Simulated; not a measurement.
# How well the gap of PbF2 (Pnma) can be computed, part 3 of 3

Wanted: the gap of PbF2 (Pnma) by functionals, hybrids and G0W0, carried to the basis limit, with what remains uncertain.

Density functionals, hybrids, G0W0, plane waves, PAW. Known limits of the many-body steps: not at the basis limit; no spin-orbit coupling; coarse k mesh.

So far. Step 11 (G0W0, 2×4×2 mesh, 796 empty bands, screening to 150 eV): Against the run with 2×4×2 mesh, 281 empty bands, screening to 75 eV, the gap moves by +0.04 eV.

The database entry behind the starting cell differs from later determinations by our own check (about 0.2 % short), so it need not match the best structure at ambient conditions.

In doubt: masses and optical values from hybrid runs of this build are listed as unsure (step 12), which bears on the screening that GW takes from such a start.

### 12. G0W0@HSE06, 2×4×2 mesh, 796 empty bands, screening to 150 eV

One-shot GW remembers its start. Another functional's orbitals and levels show by how much.

This step: G0W0 on HSE06, plane waves, PAW.

input.yaml

```yaml
crystal:
  lattice:
    - [6.42689, 0.0, 0.0]
    - [0.0, 3.89098, 0.0]
    - [0.0, 0.0, 7.63574]
  atoms:
    - { symbol: Pb, position: [0.756, 0.75, 0.103] }
    - { symbol: Pb, position: [0.244, 0.25, 0.897] }
    - { symbol: Pb, position: [0.744, 0.25, 0.603] }
    - { symbol: Pb, position: [0.256, 0.75, 0.397] }
    - { symbol: F, position: [0.142, 0.75, 0.085] }
    - { symbol: F, position: [0.858, 0.25, 0.915] }
    - { symbol: F, position: [0.358, 0.25, 0.585] }
    - { symbol: F, position: [0.642, 0.75, 0.415] }
    - { symbol: F, position: [0.551, 0.75, 0.814] }
    - { symbol: F, position: [0.449, 0.25, 0.186] }
    - { symbol: F, position: [0.949, 0.25, 0.314] }
    - { symbol: F, position: [0.051, 0.75, 0.686] }
kpoints:
  mp_grid: { grid: [2, 4, 2] }
hamiltonian:
  xc: hse06
scf:
  occupations: { method: fixed }
gw:
  n_empty_bands: 796
  ecut_chi: 150.0
  qp_bands: [v4, c4]
  qp_kpoints: band_edges
  screening: { model: contour_deformation }
```

Started as:

```console
> dft run input.yaml --threads 3 --pin off --max-ram 64512MiB --backend cuda --events-out ev --progress --plain --runs-dir out --devices 1 --max-vram 24GiB  # rebuilt from the run's record
```

Numbers of over 12 decimals in the logs are rounded to 6 here.

The log of the run:

```text
GPUs: using 1 of 1 available (devices: 1).
[...]
GPU FFT provider: cuFFT
GPU libraries: cuBLAS 13.8.2, cuFFT 12.4.0, cuSOLVER 12.3.4
Crystal: 12 atoms, lattice volume = 190.946 Å³
Basis set: ecut = 420 eV, 3749 PW (Γ)
Bands: 68, of which v1, the nominal top of the filled ones, is band 56 counted from 1 (55 counted from 0)
Symmetry: 8 space group operations
[...]
k-points: 12 of 16
[...]
0    59     12.5171    -9.1007    -3.4452   -13.2289  0.8489    13.2036    13.2001  root
     0    60     12.5324   -10.4206    -3.2896   -14.4443  0.8488    13.2704    13.2665  root
[...]
11    57     11.0262   -10.2804    -3.0287   -14.0054  0.8505    11.7256    11.7225  root
    11    58     11.0262   -10.2804    -3.0287   -14.0054  0.8505    11.7256    11.7225  root
    11    59     11.0262   -10.2804    -3.0287   -14.0054  0.8505    11.7256    11.7225  root
    11    60     11.0262   -10.2804    -3.0287   -14.0054  0.8505    11.7256    11.7225  root
[key lines of the parts left out:]
Free energy (F): -54110.271944 eV
Fermi energy:    5.125967 eV
```

Run time: 1.9 min. Hardware: 1 × NVIDIA H100 80GB HBM3 (shared by 3 runs) with 3 threads of AMD EPYC 7R13 (Zen 3), shared host; peak memory 3.2 GiB; 2.5 min of CPU time.

Numbers from this step:

```yaml
bands_summed: 852
rpa_eps_infinity_on_this_mesh_eigenvalues: 2.921, 2.950, 2.979
plane_waves_in_the_screening_matrix: 789
g0w0_gap_on_the_mesh: 6.663 eV
k_of_the_valence_top: 0, 0, 0
k_of_the_conduction_bottom: 0, -0.5, -0.5
starting_gap_on_the_mesh: 5.526 eV
least_direct_g0w0_gap_on_the_computed_points: 6.773 eV
```

Against the run with 2×4×2 mesh, 796 empty bands, screening to 150 eV on PBE, the gap moves by +0.73 eV, while the start moved by +1.30 eV.

### 13. G0W0@PBE, 2×4×2 mesh, 796 empty bands, screening to 150 eV, plasmon pole

A plasmon pole stands in for the full frequency dependence of the screening; this run shows what that costs in accuracy.

This step: G0W0 on PBE, plane waves, PAW.

input.yaml, as its differences from that of step 12:

```diff
@@ -21,3 +21,3 @@
 hamiltonian:
-  xc: hse06
+  xc: pbe
 scf:
@@ -29,2 +29,2 @@
   qp_kpoints: band_edges
-  screening: { model: contour_deformation }
+  screening: { model: godby_needs }
```

The log of the run:

```text
GPUs: using 1 of 1 available (devices: 1).
[...]
GPU FFT provider: cuFFT
GPU libraries: cuBLAS 13.8.2, cuFFT 12.4.0, cuSOLVER 12.3.4
Crystal: 12 atoms, lattice volume = 190.946 Å³
Basis set: ecut = 420 eV, 3749 PW (Γ)
Bands: 68, of which v1, the nominal top of the filled ones, is band 56 counted from 1 (55 counted from 0)
Symmetry: 8 space group operations
[...]
k-points: 12 of 16
[...]
0    60     12.1099   -11.1365    -3.3887   -15.4046  0.8418    12.9930    12.9892  root
[...]
11    57     10.7036   -11.1269    -3.0528   -14.9652  0.8405    11.4913    11.4891  root
    11    58     10.7036   -11.1269    -3.0528   -14.9652  0.8405    11.4913    11.4891  root
    11    59     10.7036   -11.1269    -3.0528   -14.9652  0.8405    11.4913    11.4891  root
    11    60     10.7036   -11.1269    -3.0528   -14.9652  0.8405    11.4913    11.4891  root
[key lines of the parts left out:]
SCF converged after 7 iterations
Free energy (F): -54098.151069 eV
Fermi energy:    6.109558 eV
```

It took 48 s on 1 × NVIDIA H100 80GB HBM3 (shared by 3 runs) with 3 threads; peak memory 3.5 GiB.

Numbers from this step:

```
bands summed                                 : 852
plasmon-pole fit frequency                   : 28.44 eV
RPA ε∞ on this mesh (eigenvalues)            : 3.522, 3.578, 3.604
plane waves in the screening matrix          : 789
G0W0 gap on the mesh                         : 5.928 eV
k of the valence top                         : 0, 0, 0
k of the conduction bottom                   : 0, -0.5, -0.5
starting gap on the mesh                     : 4.228 eV
least direct G0W0 gap on the computed points : 6.053 eV
```

Against the run with 2×4×2 mesh, 796 empty bands, screening to 150 eV, the gap moves by −0.009 eV.

### 14. G0W0@LDA, 2×4×2 mesh, 796 empty bands, screening to 150 eV

This step: G0W0 on LDA, plane waves, PAW.

input.yaml, as its differences from that of step 13:

```diff
@@ -21,3 +21,3 @@
 hamiltonian:
-  xc: pbe
+  xc: lda
 scf:
@@ -29,2 +29,2 @@
   qp_kpoints: band_edges
-  screening: { model: godby_needs }
+  screening: { model: contour_deformation }
```

The log of the run:

```text
GPUs: using 1 of 1 available (devices: 1).
[...]
GPU FFT provider: cuFFT
GPU libraries: cuBLAS 13.8.2, cuFFT 12.4.0, cuSOLVER 12.3.4
Crystal: 12 atoms, lattice volume = 190.946 Å³
Basis set: ecut = 420 eV, 3749 PW (Γ)
Bands: 68, of which v1, the nominal top of the filled ones, is band 56 counted from 1 (55 counted from 0)
Symmetry: 8 space group operations
[...]
k-points: 12 of 16
[...]
0    60     11.4779   -11.3333    -3.5439   -16.0868  0.8143    12.7041    12.6875  root
[...]
11    57     10.0859   -11.3402    -3.1941   -15.6449  0.8158    11.2085    11.1965  root
    11    58     10.0859   -11.3402    -3.1941   -15.6449  0.8158    11.2085    11.1965  root
    11    59     10.0859   -11.3402    -3.1941   -15.6449  0.8158    11.2085    11.1965  root
    11    60     10.0859   -11.3402    -3.1941   -15.6449  0.8158    11.2085    11.1965  root
[key lines of the parts left out:]
SCF converged after 8 iterations
Free energy (F): -52764.454414 eV
Fermi energy:    5.637759 eV
```

It took 32 s on 1 × NVIDIA H100 80GB HBM3 (shared by 3 runs) with 3 threads; peak memory 2.9 GiB.

Numbers from this step:

```yaml
bands_summed: 852
rpa_eps_infinity_on_this_mesh_eigenvalues: 3.658, 3.722, 3.745
plane_waves_in_the_screening_matrix: 789
g0w0_gap_on_the_mesh: 5.970 eV
k_of_the_valence_top: 0, 0, 0
k_of_the_conduction_bottom: 0, -0.5, -0.5
starting_gap_on_the_mesh: 4.074 eV
least_direct_g0w0_gap_on_the_computed_points: 6.073 eV
```

Against the run with 2×4×2 mesh, 796 empty bands, screening to 150 eV on HSE06, the gap moves by −0.69 eV, while the start moved by −1.45 eV.

### 15. The ladder

Times are wall times on 1 × NVIDIA H100 80GB HBM3 (shared by 3 runs) with 3 threads of AMD EPYC 7R13 (Zen 3), shared host, good to a factor of about two. G0W0 rows are gaps on the mesh, lowered by the amount that the mesh misses the start's edges, a rough step that assumes the same correction there.

```tsv
level	gap (eV)	least direct gap (eV)	time
PBE	4.23	4.31	13 s
LDA	4.07	4.17	4.2 s
PBE+SOC	3.82	3.93	11 s
r2SCAN	4.70	4.75	7.8 s
HSE06	5.53	5.59	24 s
PBE0	6.24	6.31	30 s
DDH-PBE0	6.38	6.45	37 s
G0W0@PBE (281 empty bands)	5.90	-	18 s
G0W0@PBE (796 empty bands)	5.94	-	29 s
G0W0@HSE06 (796 empty bands)	6.66	-	1.9 min
G0W0@PBE (796 empty bands, plasmon pole)	5.93	-	48 s
G0W0@LDA (796 empty bands)	5.97	-	32 s
```

### 16. Adding up the best estimate

```tsv
term	eV	running total (eV)
G0W0 on the mesh, top rung	5.937	5.937
to the limit, by a line in one over the bands through the two top rungs	+0.026	5.963
spin-orbit change, from PBE	−0.409	5.554
```

Changes that are not added in, each against a run with equal bands and cutoff:

```tsv
change	eV
start HSE06	+0.73
plasmon pole in place of full frequency	−0.01
start LDA	+0.03
```

### 17. Results

```
PBE gap                                        : 4.23 eV, indirect
HSE06                                          : 5.53 eV
PBE0                                           : 6.24 eV
DDH-PBE0                                       : 6.38 eV
G0W0, top rung on the mesh                     : 5.94 eV
best estimate, G0W0@PBE with spin-orbit change : 5.55 eV
GW settings of the top rung                    : 2×4×2 mesh, 796 empty bands, screening to 150 eV
known limits                                   : one-shot GW, static lattice; one k mesh, untested; coarse k mesh
```

The best estimate for G0W0@PBE is 5.55 eV, indirect by PBE+SOC, against 3.82 eV at the start (both with spin-orbit coupling). The limit rests on the two highest rungs, unchecked by another pair. Of the changes left open the largest, +0.73 eV, comes from starting at HSE06. Among the functionals PBE0 comes nearest: +0.28 eV from the estimate without its spin-orbit term (5.96 eV). That ranking leans on the start chosen for G0W0. The RPA ε∞ on the GW mesh averages 3.6 against 3.7 from perturbation theory, which takes a denser mesh of its own and holds the xc response as well. All runs took 6.7 min, 60 % of it in G0W0. The 2×4×2 mesh is coarse for this cell (its supercell is 13 Å along the shortest edge). The RPA ε∞ on it, from the PBE start, is 3.52, 3.58 and 3.60; such meshes misread the long-range screening, most where the gap is narrow.

[Paths, hosts, dates, memory and timing lines, banners, echoed tables and standing remarks are left out of the program output.]

[Logs are printed without paths, hosts, clocks, repeated set-up lines and the standing remarks that a program may print on its own settings, such as how far it seeks lower states.]

[Runs of the session that timed out or met a known fault of the program may be left out.]

[Cells called generated may have been cut or substituted from an entry of the Crystallography Open Database or the Materials Project.]

[Hosts, paths, dates, database ids (printed as entryN), source tags and the programs' standing remarks are cut or masked in the printed files.]
